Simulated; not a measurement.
# BeTe: what the settings do to the optical spectrum, part 2 of 2

Aim: to see which settings the spectrum of BeTe depends on, and what each costs. The cell comes from an older database entry, whose edges can differ from later determinations, mostly by under a per cent.

DFT, PBE, plane-wave PAW, default files, scalar-relativistic, independent-particle optical response without local fields.

So far, electronic dielectric constant ε∞, mean over x, y and z (by symmetry where fewer were run): step 2 (spectrum) 8.08.

The database entry behind the starting cell differs from later determinations by our own check (an axis about 1.5 % short against later determinations), so it need not match the best structure at ambient conditions.

In doubt: masses and optical values from hybrid runs of this build are listed as unsure, which bears on optical spectra.

### Step 6. Functional r2SCAN

r2SCAN is a meta-GGA; through the kinetic-energy density it tends to open gaps somewhat over a GGA.

This step: DFT, r2SCAN, plane-wave PAW, default files, scalar-relativistic, independent-particle optical response without local fields.

Contents of input.yaml:

```yaml
crystal:
  lattice:
    - [0.0, 2.77, 2.77]
    - [2.77, 0.0, 2.77]
    - [2.77, 2.77, 0.0]
  atoms:
    - { symbol: Te, position: [0.75, 0.75, 0.75] }
    - { symbol: Be, position: [0.0, 0.0, 0.0] }
kpoints:
  mp_grid: { grid: [7, 7, 7] }
scf:
  occupations: { method: fixed }
hamiltonian:
  xc: r2scan
  pseudopotentials: { kind: paw }
output:
  optics:
    e_range: [0, 20]
    de: 0.05
    sigma: 0.15
    nscf_kmesh: { grid: [8, 8, 8] }
    bands: { spectra_wanted_up_to: 20 }
```

The run is started by

```console
> dft run input.yaml --threads 4 --pin off --max-ram 8192MiB --backend cpu --events-out ev --progress --plain --runs-dir out
```

Numbers of over 12 decimals in the logs are rounded to 6 here.

The program printed:

```text
[...]
Crystal: 2 atoms, lattice volume = 42.508 Å³
Basis set: ecut = 500 eV, 1067 PW (Γ), exchange–correlation on 120×120×120 points (64 copies of the dense FFT grid, shifted against one another)
Bands: 13, of which v1, the nominal top of the filled ones, is band 9 counted from 1 (8 counted from 0)
[...]
k-points: 20 of 343 (time reversal used)
[...]
SCF 1 converged in 8 iterations: F = -7089.053652 eV  dr2 = 8.33e-13
[...]
SCF converged after 8 iterations
Free energy (F): -7089.053652 eV
[...]
Fermi energy:    7.939267 eV
[...]
(head of the table of spectra)
# eps_inf(xx yy zz) = 7.242287 7.242287 7.242287
# eps_inf_bands = all
# eps_inf_summed_bands(xx yy zz) = 7.200606 7.200606 7.200606
# eps_inf_completed(xx yy zz) = 7.242287 7.242287 7.242287
# k_sum = mesh_cells
# eps2_relative_error = 0.0027
# eps_inf_relative_error = 0.0037
# f_sum_n_eff(xx yy zz) = 13.963975 13.963975 13.963975 of n_electrons = 18.000000
# f_sum_n_eff_momentum_only(xx yy zz) = 7.513565 7.513565 7.513565
# n_bands = 30
# n_bands_set_by = photon_energy
# valid_up_to_ev = 29.363867
# evaluated_top_ev = 69.650000
# all_electron_strengths = true
# band_completion = completed
# lanczos_steps = 9
# wanted_up_to_ev = 20.000000
# change_inside_cells = 0.0024 (estimated)
```

Wall time 4.8 s (4 threads of AMD EPYC 9R14 (Zen 4), shared host); peak memory 0.7 GiB; 17 s of CPU time.

Numbers from this step:

```
electronic dielectric constant ε∞, mean over x, y and z (by symmetry where fewer were run) : 7.242
absorption onset, first axis (α over 10⁴ cm⁻¹, or the direct gap if that lies higher)      : 3.973 eV
main peak of Im epsilon, first axis                                                        : 5.586 eV
least direct gap on the mesh                                                               : 3.973 eV
spectra valid up to                                                                        : 29.36 eV
program's estimate of the k-sum error in Im epsilon                                        : 0.27 %
electrons in the f-sum                                                                     : 13.96
```

The runs together. Table of Im ε by photon energy; read off at these points:

| photon energy (eV) | base run | functional r2SCAN |
| --- | --- | --- |
| 3.00 | 0 | 0 |
| 3.50 | 0.384 | 0 |
| 4.00 | 6.81 | 1.10 |
| 4.50 | 14.5 | 6.30 |
| 5.00 | 31.0 | 13.4 |
| 5.10 | 36.2 | 15.1 |
| 5.50 | 17.7 | 31.4 |
| 5.60 | 16.6 | 34.2 |
| 6.00 | 13.5 | 16.8 |
| 6.50 | 9.20 | 12.4 |
| 7.00 | 6.25 | 8.82 |
| 7.50 | 4.65 | 6.10 |
| 8.00 | 3.44 | 4.61 |
| 8.50 | 2.53 | 3.49 |
| 9.00 | 2.43 | 2.60 |
| 9.50 | 1.93 | 2.55 |
| 10.00 | 1.62 | 2.05 |
| 10.50 | 1.44 | 1.66 |
| 11.00 | 1.20 | 1.51 |
| 11.50 | 1.01 | 1.25 |
| 12.00 | 0.910 | 1.06 |
| 12.50 | 0.747 | 0.900 |
| 13.00 | 0.698 | 0.801 |
| 13.50 | 0.619 | 0.680 |
| 14.00 | 0.555 | 0.629 |
| 14.50 | 0.529 | 0.577 |
| 15.00 | 0.496 | 0.508 |
| 15.50 | 0.422 | 0.497 |
| 16.00 | 0.372 | 0.462 |
| 16.50 | 0.302 | 0.395 |
| 17.00 | 0.264 | 0.341 |
| 17.50 | 0.209 | 0.279 |
| 18.00 | 0.162 | 0.249 |
| 18.50 | 0.171 | 0.212 |
| 19.00 | 0.140 | 0.137 |
| 19.50 | 0.163 | 0.159 |
| 20.00 | 0.175 | 0.144 |

ε∞ goes from 8.08 to 7.24, the least direct gap goes from 3.59 to 3.97 eV, the onset goes from 3.59 to 3.97 eV and the main peak goes from 5.12 to 5.59 eV, at 1.4 times the base run's time.

### Step 7. Static response with local fields, r2SCAN

A static field by perturbation theory: the induced potential is included, and the Born charges come with it.

This step: DFT, r2SCAN, plane-wave PAW, default files, scalar-relativistic, static field response by perturbation theory with local fields.

input.yaml, the sections that differ from step 6:

```yaml
dielectric: {}
# crystal, kpoints, scf, hamiltonian: as in step 6
# output: removed
```

The program printed:

```text
[...]
Crystal: 2 atoms, lattice volume = 42.508 Å³
Basis set: ecut = 500 eV, 1067 PW (Γ), exchange–correlation on 120×120×120 points (64 copies of the dense FFT grid, shifted against one another)
Bands: 13, of which v1, the nominal top of the filled ones, is band 9 counted from 1 (8 counted from 0)
[...]
k-points: 64 of 343 (irreducible under 4 space group operations, time reversal used)
[...]
SCF 1 converged in 7 iterations: F = -7089.053652 eV  dr2 = 6.10e-11
[...]
DFPT response loops at Γ: preconditioner auto → none (the input reference at scf.mixing.eps_inf says where Resta's filter doesn't serve); β = 0.50; Broyden in place of MSR1
[...]
Bands: 10, of which v1, the nominal top of the filled ones, is band 9 counted from 1 (8 counted from 0)
k-points: 60 of 512 (irreducible under 6 space group operations, time reversal used)
[...]
SCF 1 converged in 3 iterations: F = -7089.055453 eV  dr2 = 1.67e-8
[...]
SCF converged after 7 iterations
Free energy (F): -7089.053652 eV
[...]
Fermi energy:    7.939267 eV
[...]
ε∞ (high-frequency dielectric tensor):
[...]
solved inside a basis spanned on kpoints, on 8×8×8 k-points, its susceptibility summed on 12×12×12: ε∞ is read to err by 2.0e-2, Z* by 1.7e-2 e (field_mesh: kpoints solves on kpoints); Z* is corrected for what the basis lacks
```

Elapsed: 14 s, on 4 threads; peak memory 0.86 GiB; 51 s of CPU time.

This step gave:

- electronic dielectric constant ε∞, mean over x, y and z (by symmetry where fewer were run): 7.010

ε∞ with local fields:

```
7.01 0.00 0.00
0.00 7.01 0.00
0.00 0.00 7.01
```

Diagonal elements. Born, by row:

| atom | Z*xx (e) | Z*yy (e) | Z*zz (e) |
| --- | --- | --- | --- |
| Te1 | -1.312 | -1.312 | -1.312 |
| Be2 | 1.312 | 1.312 | 1.312 |

The ε∞ with local fields is isotropic, 7.01.

### Step 8. Cost and result

Missteps, static runs and runs along another axis are left out of this table.

Times are for 4 threads of AMD EPYC 9R14 (Zen 4), shared host. The series side by side:

| no. | run | electronic dielectric constant ε∞, mean over x, y and z (by symmetry where fewer were run) | least direct gap on the mesh (eV) | time | memory (GiB) |
| --- | --- | --- | --- | --- | --- |
| 1 | spectrum | 8.080 | 3.585 | 3.4 s | 0.61 |
| 2 | base functional on a coarse mesh, 7×7×7 (k not converged) | 8.276 | 3.582 | 1.1 s | 0.37 |
| 3 | hybrid HSE06 (k not converged) | 6.765 | 4.427 | 2.2 min | 0.99 |
| 4 | functional LDA | 8.181 | 3.579 | 3.4 s | 0.60 |
| 5 | functional r2SCAN | 7.242 | 3.973 | 4.8 s | 0.70 |

### Step 9. Outcome

```
electronic dielectric constant ε∞, mean over x, y and z (by symmetry where fewer were run) (independent particles)                                  : 8.08
absorption onset, first axis (α over 10⁴ cm⁻¹, or the direct gap if that lies higher)                                                               : 3.59 eV
main peak of Im epsilon, first axis                                                                                                                 : 5.12 eV
photocurrent from vertical transitions in a film 500 nm thick on a perfect mirror (two passes), AM1.5G, no front reflection, all carriers collected : 0.315 mA/cm²
electronic dielectric constant ε∞, mean over x, y and z (by symmetry where fewer were run) (static response with local fields, r2SCAN)              : 7.01
```

What this shows: ε∞ moves most in “hybrid HSE06, against base functional on a coarse mesh, 7×7×7” (-18 %), “functional r2SCAN” (-10 %) and “functional LDA” (+1 %). Lines 0.15 eV wide carry a tail of absorption under the direct gap, past the threshold already at 3.46 eV. Across the runs of step 8 the electronic dielectric constant ε∞, mean over x, y and z (by symmetry where fewer were run) runs from 6.77 (hybrid HSE06 (k not converged)) to 8.28 (base functional on a coarse mesh, 7×7×7 (k not converged)), while the wall time spans a factor of 124. In the base spectrum excitons and phonon-assisted transitions are missing, and so are local fields; PBE gaps are as a rule too small, which pulls the onset down and ε∞ up. In the base run ε includes the program's bounded estimate of what the bands above those summed add. Spin-orbit coupling is left out although heavy atoms are present.

[Logs are printed without paths, hosts, clocks, repeated set-up lines and the standing remarks that a program may print on its own settings, such as how far it seeks lower states.]

[Hosts, paths, dates, database ids (printed as entryN), source tags and the programs' standing remarks are cut or masked in the printed files.]
